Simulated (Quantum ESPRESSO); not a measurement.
# NaCl (Fm-3m): potentials for phonons

Wanted: the same phonon run on NaCl (Fm-3m) at several levels.

Program: Quantum ESPRESSO 7.5. Level of theory: DFT LDA, scalar-relativistic, plane waves, PseudoDojo norm-conserving pseudopotentials. Results are calculated unless marked as measured.

Most raw output is cut from this account.

The database entry behind the starting cell differs from later determinations by our own check (an axis about 0.4 % short against later determinations), so it need not match the best structure at ambient conditions.

### 1. Set-up

Symmetry: Fm-3m, No. 225, cubic system. Conventional cell: a = 5.620 Å, b = 5.620 Å, c = 5.620 Å, α = 90.00°, β = 90.00°, γ = 90.00°. Nearest to Na lie 6 Cl at 2.81 Å. Nearest to Cl lie 6 Na at 2.81 Å. Farther neighbours and most contacts between anions are not listed.

Coordinates:

```cif
data_structure
_symmetry_space_group_name_H-M 'P 1'
_symmetry_Int_Tables_number 1
_cell_length_a 3.9739
_cell_length_b 3.9739
_cell_length_c 3.9739
_cell_angle_alpha 60.000
_cell_angle_beta 60.000
_cell_angle_gamma 60.000
_cell_volume 44.38
loop_
_atom_site_label
_atom_site_type_symbol
_atom_site_fract_x
_atom_site_fract_y
_atom_site_fract_z
_atom_site_occupancy
Na1 Na 0.00000 0.00000 0.00000 1
Cl2 Cl 0.50000 0.50000 0.50000 1
```

### 2. A probe with smearing

A cheap run with smearing and empty bands tells whether the crystal has a gap, which decides between fixed occupations and smearing later on.

File probe.in:

```
&control
   calculation = 'scf'
   prefix = 'x'
   outdir = './tmp'
   pseudo_dir = './pseudo'
   tprnfor = .true.
   tstress = .true.
   verbosity = 'high'
/
&system
   ibrav = 0
   nat = 2
   ntyp = 2
   ecutwfc = 88.0
   occupations = 'smearing'
   smearing = 'gaussian'
   degauss = 0.01
/
&electrons
   conv_thr = 1.0d-07
   mixing_beta = 0.7
   electron_maxstep = 100
/
ATOMIC_SPECIES
 Na     22.9898  Na.upf
 Cl     35.4500  Cl.upf
CELL_PARAMETERS angstrom
     0.000000000    2.810000000    2.810000000
     2.810000000    0.000000000    2.810000000
     2.810000000    2.810000000    0.000000000
ATOMIC_POSITIONS crystal
 Na     0.000000000   0.000000000   0.000000000
 Cl     0.500000000   0.500000000   0.500000000
K_POINTS automatic
 6 6 6 0 0 0
```

Run with:

```
$ OMP_NUM_THREADS=1 mpirun -n 4 pw.x -nk 4 -in probe.in > probe.out
```

Wall time 3 s (4 MPI ranks of Intel Xeon Platinum 8375C at 2.90GHz (Ice Lake), shared host); 11 s of CPU time.

This step gave:

```yaml
volume_per_atom: 22.19 Å³
pressure: -2.177 GPa
gap_on_the_k_mesh: 4.733 eV
```

A gap of 4.7 eV opens on this mesh, so the crystal is taken as an insulator; the start stands at -2.2 GPa.

### 3. Relaxing the cell and atoms

The relaxation runs at a cutoff a fifth above that of the response, since stress converges more slowly with the basis than frequencies do. Forces and stress are brought to rest with tight thresholds.

File relax.in:

```
&control
   calculation = 'vc-relax'
   prefix = 'x'
   outdir = './tmp'
   pseudo_dir = './pseudo'
   tprnfor = .true.
   tstress = .true.
   forc_conv_thr = 2.0d-05
   etot_conv_thr = 1.0d-07
   nstep = 40
/
&system
   ibrav = 0
   nat = 2
   ntyp = 2
   ecutwfc = 106
   occupations = 'fixed'
   nbnd = 10
/
&electrons
   conv_thr = 1.0d-11
   mixing_beta = 0.7
   electron_maxstep = 100
/
&ions
/
&cell
   press_conv_thr = 0.2
/
ATOMIC_SPECIES
 Na     22.9898  Na.upf
 Cl     35.4500  Cl.upf
CELL_PARAMETERS angstrom
     0.000000000    2.810000000    2.810000000
     2.810000000    0.000000000    2.810000000
     2.810000000    2.810000000    0.000000000
ATOMIC_POSITIONS crystal
 Na     0.000000000   0.000000000   0.000000000
 Cl     0.500000000   0.500000000   0.500000000
K_POINTS automatic
 6 6 6 0 0 0
```

Run with:

```
$ OMP_NUM_THREADS=1 mpirun -n 4 pw.x -nk 4 -in relax.in > relax.out
```

Elapsed: 20 s, on 4 MPI ranks.

Relaxation path:

| step | energy less that of the first step (eV) | largest force (eV/Å) | pressure (GPa) | volume (Å³) |
| --- | --- | --- | --- | --- |
| 1 | 0.0000 | 0.0000 | -2.19 | 44.38 |
| 2 | -0.0064 | 0.0000 | -1.95 | 43.88 |
| 3 | -0.0144 | 0.0000 | -1.55 | 43.15 |
| 4 | -0.0228 | 0.0000 | -0.89 | 42.06 |
| 5 | -0.0262 | 0.0000 | 0.11 | 40.69 |
| 6 | -0.0263 | 0.0000 | -0.01 | 40.84 |
| 7 | -0.0263 | 0.0000 | 0.00 | 40.83 |
| 8 | -0.0262 | 0.0000 | 0.00 | 40.83 |

| conventional cell, symmetrised | before | after | change |
| --- | --- | --- | --- |
| a (Å) | 5.620 | 5.466 | -2.7 % |
| b (Å) | 5.620 | 5.466 | -2.7 % |
| c (Å) | 5.620 | 5.466 | -2.7 % |
| volume (Å³/atom) | 22.19 | 20.42 | -8.0 % |

Final coordinates:

```xyz
2
Lattice="0.0000 2.7331 2.7331 2.7331 0.0000 2.7331 2.7331 2.7331 0.0000" Properties=species:S:1:pos:R:3 pbc="T T T"
Na    0.0000    0.0000    0.0000
Cl    2.7331    2.7331    2.7331
```

The last row of the table of steps is pw.x's closing run on a basis chosen anew for the final cell, so its energy can jump.

Numbers from this step:

```
volume per atom   : 20.42 Å³
pressure          : 0.001 GPa
gap on the k-mesh : 5.071 eV
```

The volume changes by -8.0 % from the cell with which this run began.

### 4. Self-consistent run for the response

The response is built on this ground state, so it is converged far tighter than an energy would need. With a gap, occupations are fixed, which also allows the response to an electric field.

File scf.in:

```
&control
   calculation = 'scf'
   prefix = 'x'
   outdir = './tmp'
   pseudo_dir = './pseudo'
   tprnfor = .true.
   tstress = .true.
/
&system
   ibrav = 0
   nat = 2
   ntyp = 2
   ecutwfc = 88.0
   occupations = 'fixed'
   nbnd = 10
/
&electrons
   conv_thr = 1.0d-12
   mixing_beta = 0.7
   electron_maxstep = 100
/
ATOMIC_SPECIES
 Na     22.9898  Na.upf
 Cl     35.4500  Cl.upf
CELL_PARAMETERS angstrom
     0.000000000    2.733067526    2.733067526
     2.733067526    0.000000000    2.733067526
     2.733067526    2.733067526    0.000000000
ATOMIC_POSITIONS crystal
 Na     0.000000000   0.000000000   0.000000000
 Cl     0.500000000   0.500000000   0.500000000
K_POINTS automatic
 6 6 6 0 0 0
```

Run with:

```
$ OMP_NUM_THREADS=1 mpirun -n 4 pw.x -nk 4 -in scf.in > scf.out
```

The job ended after 3.4 s (4 MPI ranks; 13 s of CPU time).

This step gave:

```yaml
pressure: -0.001 GPa
```

The cell stands at -0.001 GPa, close enough for phonons.

### 5. Zone-centre response

At q = 0 one unit cell holds all displacements; symmetry groups them into irreducible representations that are solved one by one. The response to a field gives ε∞ and the Born charges, which polar modes need.

File ph.in:

```
phonons
&inputph
   prefix = 'x'
   outdir = './tmp'
   fildyn = 'g.dyn'
   tr2_ph = 1.0d-18
   epsil = .true.
/
0.000000000000 0.000000000000 0.000000000000
```

Run with:

```
$ OMP_NUM_THREADS=1 mpirun -n 4 ph.x -nk 4 -in ph.in > ph.out
```

Elapsed: 47 s, on 4 MPI ranks.

This step gave:

- miss of the charge sum rule: 0.002200 e
- largest acoustic frequency at the zone centre before the sum rule: 3.87 cm⁻¹
- highest optical zone-centre mode (no LO-TO term): 188.5 cm⁻¹
- lowest optical zone-centre mode: 188.5 cm⁻¹
- mean high-frequency dielectric constant: 2.682
- largest Born charge in size (third of the trace): 1.076 e

Born charge (rows field, columns displacement), before the sum rule (e), principal values of the symmetric part by kind of site:

| atom | atoms with these values | low | middle | high | mean |
| --- | --- | --- | --- | --- | --- |
| Na1 | 1 | 1.07 | 1.07 | 1.07 | 1.07 |
| Cl2 | 1 | -1.08 | -1.08 | -1.08 | -1.08 |

In full for Cl2:

```
-1.08  0.00  0.00
 0.00 -1.08  0.00
 0.00  0.00 -1.08
```

High-frequency dielectric tensor:

```
2.68 0.00 0.00
0.00 2.68 0.00
0.00 0.00 2.68
```

The acoustic modes at Γ come out as far as 3.9 cm⁻¹ from zero, where they should vanish, a small numerical error; the Born charges miss their sum rule by 0.0022 e, which is good.

### 6. Modes with the sum rule

A rigid shift of the crystal must cost nothing, but grids and finite bases break this; the acoustic sum rule is imposed before the matrix is diagonalised again. With Born charges the intensities follow, and the static dielectric tensor.

File dynmat.in:

```
&input
   fildyn = 'g.dyn'
   asr = 'simple'
   fileig = 'dynmat.eig'
   lperm = .true.
/
```

Run with:

```
$ dynmat.x -in dynmat.in > dynmat.out
```

The job ended after 0.57 s (1 thread).

This step gave:

```yaml
highest_optical_zone_centre_mode_no_lo_to_term: 188.4 cm⁻¹
lowest_optical_zone_centre_mode: 188.4 cm⁻¹
mean_static_dielectric_constant: 5.492
```

Unit eigenvectors of the mass-weighted matrix after the sum rule; no LO-TO term. The modes at Γ (shares of kinetic energy by element, %):

| mode | frequency (cm⁻¹) | symmetry | Na % | Cl % |
| --- | --- | --- | --- | --- |
| 1 | 0.0 | acoustic | 39 | 61 |
| 2 | 0.0 | acoustic | 39 | 61 |
| 3 | 0.0 | acoustic | 39 | 61 |
| 4 | 188.4 | T1u | 61 | 39 |
| 5 | 188.4 | T1u | 61 | 39 |
| 6 | 188.4 | T1u | 61 | 39 |

Displacements in mode 5 (188.4 cm⁻¹), the largest set to 1:
```
Na1  0.00  0.00  1.00
Cl2  0.00  0.00 -0.65
```

Degenerate modes summed, no LO-TO term. Lines of the infrared spectrum (strongest = 100):

| position (cm⁻¹) | lines merged | label | IR intensity, relative |
| --- | --- | --- | --- |
| 188 | 3 | T1u | 100 |

Static dielectric tensor (ions relaxed, fixed cell):

```
5.49 0.00 0.00
0.00 5.49 0.00
0.00 0.00 5.49
```

The rule moves no optical mode by more than 0.1 cm⁻¹.

### 7. Modes along a direction of q (1 0 0)

A longitudinal polar mode sets up a macroscopic field that stiffens it; the term hangs on the direction from which q goes to zero.

File dynmat.in:

```
&input
   fildyn = 'g.dyn'
   asr = 'simple'
   fileig = 'dynmat.eig'
   q(1) = 1.0
   q(2) = 0.0
   q(3) = 0.0
/
```

Run with:

```
$ dynmat.x -in dynmat.in > dynmat.out
```

Wall time 0.57 s (1 thread).

Read from the output:

```
highest mode moved by the LO-TO term : 269.7 cm⁻¹
```

Zone-centre frequencies as printed; negative means imaginary. Modes:

| mode | frequency (cm⁻¹) |
| --- | --- |
| 1 | 0 |
| 2 | 0 |
| 3 | 0 |
| 4 | 188.4 |
| 5 | 188.4 |
| 6 | 269.7 |

The field moves one mode, from 188 to 270 cm⁻¹; the others stay.

### 8. Relaxation, LDA, GBRV ultrasoft

Each level has its own equilibrium cell, and frequencies belong to that cell.

The potential files change with the level, under the same file names as before.

This step: DFT LDA, scalar-relativistic, plane waves, GBRV ultrasoft pseudopotentials (Quantum ESPRESSO 7.5).

Edit relax.in of step 3 so:

```diff
@@ -15,3 +15,4 @@
    ntyp = 2
-   ecutwfc = 106
+   ecutwfc = 54
+   ecutrho = 324.0
    occupations = 'fixed'
@@ -33,5 +34,5 @@
 CELL_PARAMETERS angstrom
-     0.000000000    2.810000000    2.810000000
-     2.810000000    0.000000000    2.810000000
-     2.810000000    2.810000000    0.000000000
+     0.000000000    2.733067526    2.733067526
+     2.733067526    0.000000000    2.733067526
+     2.733067526    2.733067526    0.000000000
 ATOMIC_POSITIONS crystal
```

Run with:

```
$ OMP_NUM_THREADS=1 mpirun -n 4 pw.x -nk 4 -in relax.in > relax.out
```

The job ended after 11 s (4 MPI ranks; 42 s of CPU time).

The steps of the relaxation:

| step | energy less that of the first step (eV) | largest force (eV/Å) | pressure (GPa) | volume (Å³) |
| --- | --- | --- | --- | --- |
| 1 | 0.0000 | 0.0000 | 0.12 | 40.83 |
| 2 | 0.0000 | 0.0000 | 0.10 | 40.86 |
| 3 | 0.0000 | 0.0000 | 0.08 | 40.88 |
| 4 | -0.0001 | 0.0000 | 0.05 | 40.93 |
| 5 | -0.0001 | 0.0000 | 0.00 | 40.98 |
| 6 | -0.0001 | 0.0000 | 0.00 | 40.98 |
| 7 | -0.0001 | 0.0000 | 0.00 | 40.98 |

| conventional cell, symmetrised | before | after | change |
| --- | --- | --- | --- |
| a (Å) | 5.466 | 5.473 | +0.1 % |
| b (Å) | 5.466 | 5.473 | +0.1 % |
| c (Å) | 5.466 | 5.473 | +0.1 % |
| volume (Å³/atom) | 20.42 | 20.49 | +0.4 % |

The relaxed structure:

```xyz
2
Lattice="0.0000 2.7365 2.7365 2.7365 0.0000 2.7365 2.7365 2.7365 0.0000" Properties=species:S:1:pos:R:3 pbc="T T T"
Na    0.0000    0.0000    0.0000
Cl    2.7365    2.7365    2.7365
```

Read from the output:

| Quantity | Value |
| --- | --- |
| volume per atom | 20.49 Å³ |
| pressure | 0.001 GPa |
| gap on the k-mesh | 5.045 eV |

The volume changes by +0.4 % from the cell with which this run began.

### 9. Ground state, LDA, GBRV ultrasoft

Edit scf.in of step 4 so:

```diff
@@ -12,3 +12,4 @@
    ntyp = 2
-   ecutwfc = 88.0
+   ecutwfc = 45.0
+   ecutrho = 270.0
    occupations = 'fixed'
@@ -25,5 +26,5 @@
 CELL_PARAMETERS angstrom
-     0.000000000    2.733067526    2.733067526
-     2.733067526    0.000000000    2.733067526
-     2.733067526    2.733067526    0.000000000
+     0.000000000    2.736516121    2.736516121
+     2.736516121    0.000000000    2.736516121
+     2.736516121    2.736516121    0.000000000
 ATOMIC_POSITIONS crystal
```

Run with:

```
$ OMP_NUM_THREADS=1 mpirun -n 4 pw.x -nk 4 -in scf.in > scf.out
```

Wall time 2.9 s (4 MPI ranks).

Numbers from this step:

```yaml
pressure: -0.02400 GPa
```

### 10. Linear response at Γ, LDA, GBRV ultrasoft

It starts from a fresh copy of the ground state of step 9.

ph.in is that of step 5.

Run with:

```
$ OMP_NUM_THREADS=1 mpirun -n 4 ph.x -nk 4 -in ph.in > ph.out
```

Elapsed: 22 s, on 4 MPI ranks; 85 s of CPU time.

Read from the output:

- miss of the charge sum rule: 4.20e-4 e
- largest acoustic frequency at the zone centre before the sum rule: -12.63 cm⁻¹
- highest optical zone-centre mode (no LO-TO term): 188.6 cm⁻¹
- lowest optical zone-centre mode: 188.6 cm⁻¹
- mean high-frequency dielectric constant: 2.679
- largest Born charge in size (third of the trace): 1.077 e

Born charge (rows field, columns displacement), before the sum rule (e), principal values of the symmetric part by kind of site:

| atom | atoms with these values | low | middle | high | mean |
| --- | --- | --- | --- | --- | --- |
| Na1 | 1 | 1.08 | 1.08 | 1.08 | 1.08 |
| Cl2 | 1 | -1.08 | -1.08 | -1.08 | -1.08 |

In full for Na1:

```
1.08 0.00 0.00
0.00 1.08 0.00
0.00 0.00 1.08
```

The acoustic modes at Γ come out as far as 12.6 cm⁻¹ from zero, where they should vanish, a sizeable error of basis and grid; the Born charges miss their sum rule by 4.2e-4 e, which is good.

### 11. Modes with the sum rule, LDA, GBRV ultrasoft

File dynmat.in:

```
&input
   fildyn = 'g.dyn'
   asr = 'simple'
   fileig = 'dynmat.eig'
   lperm = .true.
/
```

Run with:

```
$ dynmat.x -in dynmat.in > dynmat.out
```

Wall time 0.57 s (1 thread).

This step gave:

- highest optical zone-centre mode (no LO-TO term): 189.2 cm⁻¹
- lowest optical zone-centre mode: 189.2 cm⁻¹
- mean static dielectric constant: 5.467

Unit eigenvectors of the mass-weighted matrix after the sum rule; no LO-TO term. The modes at Γ (shares of kinetic energy by element, %):

| mode | frequency (cm⁻¹) | symmetry | Na % | Cl % |
| --- | --- | --- | --- | --- |
| 1 | 0.0 | acoustic | 39 | 61 |
| 2 | 0.0 | acoustic | 39 | 61 |
| 3 | 0.0 | acoustic | 39 | 61 |
| 4 | 189.2 | T1u | 61 | 39 |
| 5 | 189.2 | T1u | 61 | 39 |
| 6 | 189.2 | T1u | 61 | 39 |

With LDA and GBRV ultrasoft the highest optical mode lies at 189 cm⁻¹, +0.4 % from the first level, in a cell 0.4 % larger.

### 12. The LO-TO splitting (0 0 1)

File dynmat.in:

```
&input
   fildyn = 'g.dyn'
   asr = 'simple'
   fileig = 'dynmat.eig'
   q(1) = 0.0
   q(2) = 0.0
   q(3) = 1.0
/
```

Run with:

```
$ dynmat.x -in dynmat.in > dynmat.out
```

Wall time 0.57 s (1 thread).

Numbers from this step:

```yaml
highest_mode_moved_by_the_lo_to_term: 270.3 cm⁻¹
```

Zone-centre frequencies as printed; negative means imaginary. Modes:

| mode | frequency (cm⁻¹) |
| --- | --- |
| 1 | 0 |
| 2 | 0 |
| 3 | 0 |
| 4 | 189.2 |
| 5 | 189.2 |
| 6 | 270.3 |

The field moves one mode, from 189 to 270 cm⁻¹; the others stay.

### 13. The ladder

Simple sum rule. Levels:

| functional | potentials | ecutwfc (Ry) | k mesh | volume (Å³/atom) | pressure (GPa) | gap (eV) | optical mode 1 (cm⁻¹) | optical mode 2 (cm⁻¹) | optical mode 3 (cm⁻¹) | mean ε∞ | CPU time (s) |
| --- | --- | --- | --- | --- | --- | --- | --- | --- | --- | --- | --- |
| LDA | PseudoDojo norm-conserving | 88 | 6x6x6 | 20.41 | 0 | 5.071 | 188.4 | 188.4 | 188.4 | 2.682 | 199 |
| LDA | GBRV ultrasoft | 45 | 6x6x6 | 20.49 | -0.02 | 5.045 | 189.2 | 189.2 | 189.2 | 2.679 | 96.1 |

### 14. Results

| Property | Result |
| --- | --- |
| space group after relaxation | Fm-3m |
| volume per atom | 20.4 Å³ |
| gap on the k-mesh | 5.07 eV |
| highest optical zone-centre mode (no LO-TO term) | 188.4 cm⁻¹ |
| highest mode moved by the LO-TO term | 269.7 cm⁻¹ |
| mean high-frequency dielectric constant | 2.68 |
| largest Born charge in size (third of the trace) | 1.08 e |
| mean static dielectric constant | 5.49 |
| imaginary optical modes at the zone centre, first level (no q mesh in this session) | none |
| highest listed optical mode, LDA with PseudoDojo NC | 188.4 cm⁻¹ |
| highest listed optical mode, LDA with GBRV ultrasoft | 189.2 cm⁻¹ |

In words: Counted from their means, the levels span 0.4 % in volume and 0.4 % in the highest listed mode, with one functional throughout. Left out of this account: PBE with PseudoDojo NC, since it is gradient-corrected and no frozen-mode check or second program bears its response out. What is said of the levels holds for those shown. At the LDA level the optical modes of NaCl (Fm-3m) at the zone centre (no LO-TO term) lie at 188 cm⁻¹. Along the directions run, the highest mode that the macroscopic field moves lies at 270 cm⁻¹. Lattice motion raises the mean dielectric constant from 2.682 to 5.492. The Born charge of Cl is -1.076 e against a formal charge of -1, close to the ionic value. The Lyddane-Sachs-Teller relation holds: (ωLO/ωTO)² is 2.05 and ε₀/ε∞ is 2.05. These are harmonic frequencies at zero temperature: anharmonic shifts and linewidths and thermal expansion are left out. The LDA runs differ in the fit of the correlation energy, Perdew-Zunger in some and Perdew-Wang in others.

[Host names and launcher messages were left out of these logs when they were recorded.]

[Logs are printed without paths, hosts, clocks, repeated set-up lines and the standing remarks that a program may print on its own settings, such as how far it seeks lower states.]

[Hosts, paths, dates, database ids (printed as entryN), source tags and the programs' standing remarks are cut or masked in the printed files.]
